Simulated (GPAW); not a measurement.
# WBrCl3O: convergence and level of theory in optics, part 2 of 2

How far do the settings move the optical read-outs of WBrCl3O?

GPAW 26.7.0; DFT, PBE, plane-wave PAW (GPAW data sets), scalar-relativistic, RPA, optical limit.

So far. Step 5 (Long-range kernel, α = 0.2 with scissors of 1 eV): ε∞ along x goes from 4.78 to 4.21, at about the same cost with the bands' step included (this step alone took 1.8 min, against 2.2 min). Kernel and scissors change together here, so their effects are mixed. The two runs hold different numbers of directions, so their times don't compare closely. Step 6 (Fewer bands): ε∞ along x goes from 4.78 to 4.60, at about the same cost with the bands' step included (this step alone took 57 s, against 2.2 min).

## 8. Bootstrap kernel with scissors of 1.5 eV (continued)

Level of this step: DFT, PBE, plane-wave PAW (GPAW data sets), scalar-relativistic, linear-response TDDFT with the bootstrap kernel, optical limit (GPAW).

The Im ε has structure finer than the step of the table below, so its rows give means over 0.5 eV, whole bins alone (the curve runs from 0 to 19.9 eV). Peaks (eV: height): base run 2.86: 8.56, 7.79: 2.81, 9.09: 2.69; bootstrap kernel with scissors of 1.5 eV 3.55: 7.55, 4.20: 11.3, 9.22: 3.34, 10.52: 3.11.

The runs together. Table of Im ε by photon energy; means over each step:

```csv
photon energy (eV),base run,bootstrap kernel with scissors of 1.5 eV
0.5,0.0578,0.0229
1.0,0.155,0.0505
1.5,0.514,0.0907
2.0,2.59,0.163
2.5,4.10,0.336
3.0,6.88,1.21
3.5,3.31,5.84
4.0,1.86,8.25
4.5,1.23,6.35
5.0,1.16,2.66
5.5,1.56,1.72
6.0,0.536,1.24
6.5,0.613,1.25
7.0,0.582,1.61
7.5,1.46,0.569
8.0,1.91,0.714
8.5,1.11,0.716
9.0,2.27,1.96
9.5,1.92,2.05
10.0,1.78,1.34
10.5,1.63,2.69
11.0,1.44,2.01
11.5,1.70,1.89
12.0,1.70,1.69
12.5,1.62,1.53
13.0,1.67,1.82
13.5,1.62,1.76
14.0,1.48,1.66
14.5,1.27,1.68
15.0,1.15,1.61
15.5,1.18,1.43
16.0,1.17,1.23
16.5,1.09,1.14
17.0,1.11,1.18
17.5,1.09,1.17
18.0,1.00,1.09
18.5,0.893,1.10
19.0,0.878,1.07
19.5,1.01,0.980
```

ε∞ along x goes from 4.78 to 4.48, at about the same cost with the bands' step included (this step alone took 1.8 min, against 2.2 min). Kernel and scissors change together here, so their effects are mixed. The two runs hold different numbers of directions, so their times don't compare closely.

## 9. Local-field cutoff, 100 eV

The size of the dielectric matrix is changed.

This step: DFT, PBE, plane-wave PAW (GPAW data sets), scalar-relativistic, RPA, optical limit (GPAW 26.7.0).

Contents of df.py:

```python
from gpaw.response.df import DielectricFunction

df = DielectricFunction('full.gpw', frequencies={'type': 'nonlinear', 'domega0': 0.03, 'omega2': 8},
                        ecut=100,
                        eta=0.15,
                        nbands=77,
                        txt='df.txt')
for direction in ['z']:
    df.get_dielectric_function(xc='RPA', direction=direction, filename=f'df_{direction}.csv')
```

Run with:

```console
$ OMP_NUM_THREADS=1 python df.py
```

The log of the run:

```text
Using integrator: PointIntegrator
NonLinearFrequencyDescriptor(from 0.000 to 101.651 eV, 542 points)
Nonperiodic BCs:  [False False False]
Using integrator: PointIntegrator
NonLinearFrequencyDescriptor(from 0.000 to 101.651 eV, 542 points)
Nonperiodic BCs:  [False False False]

Calculating chi0 body with:
    Ground state adapter containing:
    Number of spins: 1
    Number of kpoints: 128
    Number of irreducible kpoints: 68
    Number of completely occupied states: 24
    Number of partially occupied states: 24

    Linear response parametrization:
    q_c: [0.0, 0.0, 0.0]
[...]
Calculating chi0 optical extensions with:
    Ground state adapter containing:
    Number of spins: 1
    Number of kpoints: 128
    Number of irreducible kpoints: 68
    Number of completely occupied states: 24
    Number of partially occupied states: 24

    Linear response parametrization:
    Number of frequency points: 542
    Planewave cutoff: 100.0
    Number of bands: 77
    Number of planewaves: 381
    Broadening (eta): 0.15
Integrating chi0 head and wings.

Symmetries of q_c:
    Direct symmetries (Uq -> q): 1
    Indirect symmetries (TUq -> q): 1
In total 2 allowed symmetries.

68 groups of equivalent kpoints. 46.875% reduction.

Integral kind: spectral function wings
```

It took 2.5 min on 1 thread of Arm Neoverse V1, shared host; peak memory 3.9 GiB.

This step gave:

```
electronic dielectric constant ε∞ along z : 3.755
```

The Im ε has structure finer than the step of the table below, so its rows give means over 0.5 eV, whole bins alone (the curve runs from 0 to 19.9 eV). Peaks (eV: height): base run 2.36: 2.57, 7.50: 3.24, 8.89: 3.61; local-field cutoff, 100 eV 2.36: 2.58, 7.55: 3.11, 8.89: 3.62.

The runs together. The Im ε by photon energy; means over each step:

```csv
photon energy (eV),base run,"local-field cutoff, 100 eV"
0.5,0.0388,0.0387
1.0,0.118,0.118
1.5,0.628,0.624
2.0,1.95,1.94
2.5,2.16,2.17
3.0,1.33,1.34
3.5,1.08,1.12
4.0,0.935,0.946
4.5,0.639,0.655
5.0,0.651,0.649
5.5,0.966,0.937
6.0,1.24,1.22
6.5,1.10,1.07
7.0,1.68,1.58
7.5,3.03,2.90
8.0,2.42,2.41
8.5,2.46,2.44
9.0,3.34,3.36
9.5,2.57,2.60
10.0,2.27,2.27
10.5,1.91,1.92
11.0,1.83,1.85
11.5,1.83,1.85
12.0,1.79,1.80
12.5,1.75,1.76
13.0,1.50,1.51
13.5,1.31,1.32
14.0,1.27,1.27
14.5,1.30,1.31
15.0,1.29,1.30
15.5,1.20,1.20
16.0,1.28,1.28
16.5,1.24,1.24
17.0,1.10,1.11
17.5,0.957,0.959
18.0,0.912,0.915
18.5,0.822,0.824
19.0,0.789,0.791
19.5,0.719,0.722
```

ε∞ along z stays at 3.76, at about the same cost with the bands' step included (this step alone took 2.5 min, against 2.2 min). The two runs hold different numbers of directions, so their times don't compare closely.

## 10. Runs side by side

Missteps, static runs and runs along another axis are left out of this table.

Times include the step that made the bands; memory is that of the last step alone.

Times are for 1 thread of Arm Neoverse V1, shared host. The series side by side:

```csv
no.,run,electronic dielectric constant ε∞ along x,time,memory (GiB)
1,"dielectric function, RPA",4.785,14 min,2.1
2,"long-range kernel, α = 0.2 with scissors of 1 eV",4.205,14 min,2.1
3,fewer bands,4.597,13 min,2.0
4,bootstrap kernel with scissors of 1.5 eV,4.485,14 min,2.1
```

## 11. What came out

```json
{
 "electronic dielectric constant ε∞, mean over x, y and z (by symmetry where fewer were run) (RPA)": "3.98"
}
```

What this shows: ε∞, missteps apart, moves most in “long-range kernel, α = 0.2 with scissors of 1 eV, E ∥ x” (-12 %), “bootstrap kernel with scissors of 1.5 eV, E ∥ x” (-6 %) and “fewer bands, E ∥ x” (-4 %). It changes by under 1 % in “local-field cutoff, 100 eV, E ∥ z”. On the mesh the gap is 1.52 eV and the least direct gap 1.58 eV, so on this mesh the band edges lie at different points. Across the runs of step 10 the electronic dielectric constant ε∞ along x runs from 4.21 (long-range kernel, α = 0.2 with scissors of 1 eV) to 4.78 (dielectric function, RPA). In the base spectrum excitons and phonon-assisted transitions are missing; PBE gaps are as a rule too small, which pulls the onset down and ε∞ up. Long-range and bootstrap kernels model the attraction of electron and hole only roughly. Spin-orbit coupling is left out although heavy atoms are present. In this version of GPAW the matrix elements of the optical limit are incomplete, which can lower ε − 1 by up to a tenth where first-row anions or d states rule, and shift it by more in d metals. In the base run the sum runs over mesh points 0.24 Å⁻¹ apart with no interpolation, so peaks are partly noise of the mesh and static values carry its error. Besides steps told in other documents, this task had 1 run with a known fault of program or setting; those not told in a step above aren't shown.

[Machine, clock and banner lines and Python warnings are left out of the logs.]

[Logs are printed without paths, hosts, clocks, repeated set-up lines and the standing remarks that a program may print on its own settings, such as how far it seeks lower states.]

[Hosts, paths, dates, database ids (printed as entryN), source tags and the programs' standing remarks are cut or masked in the printed files.]
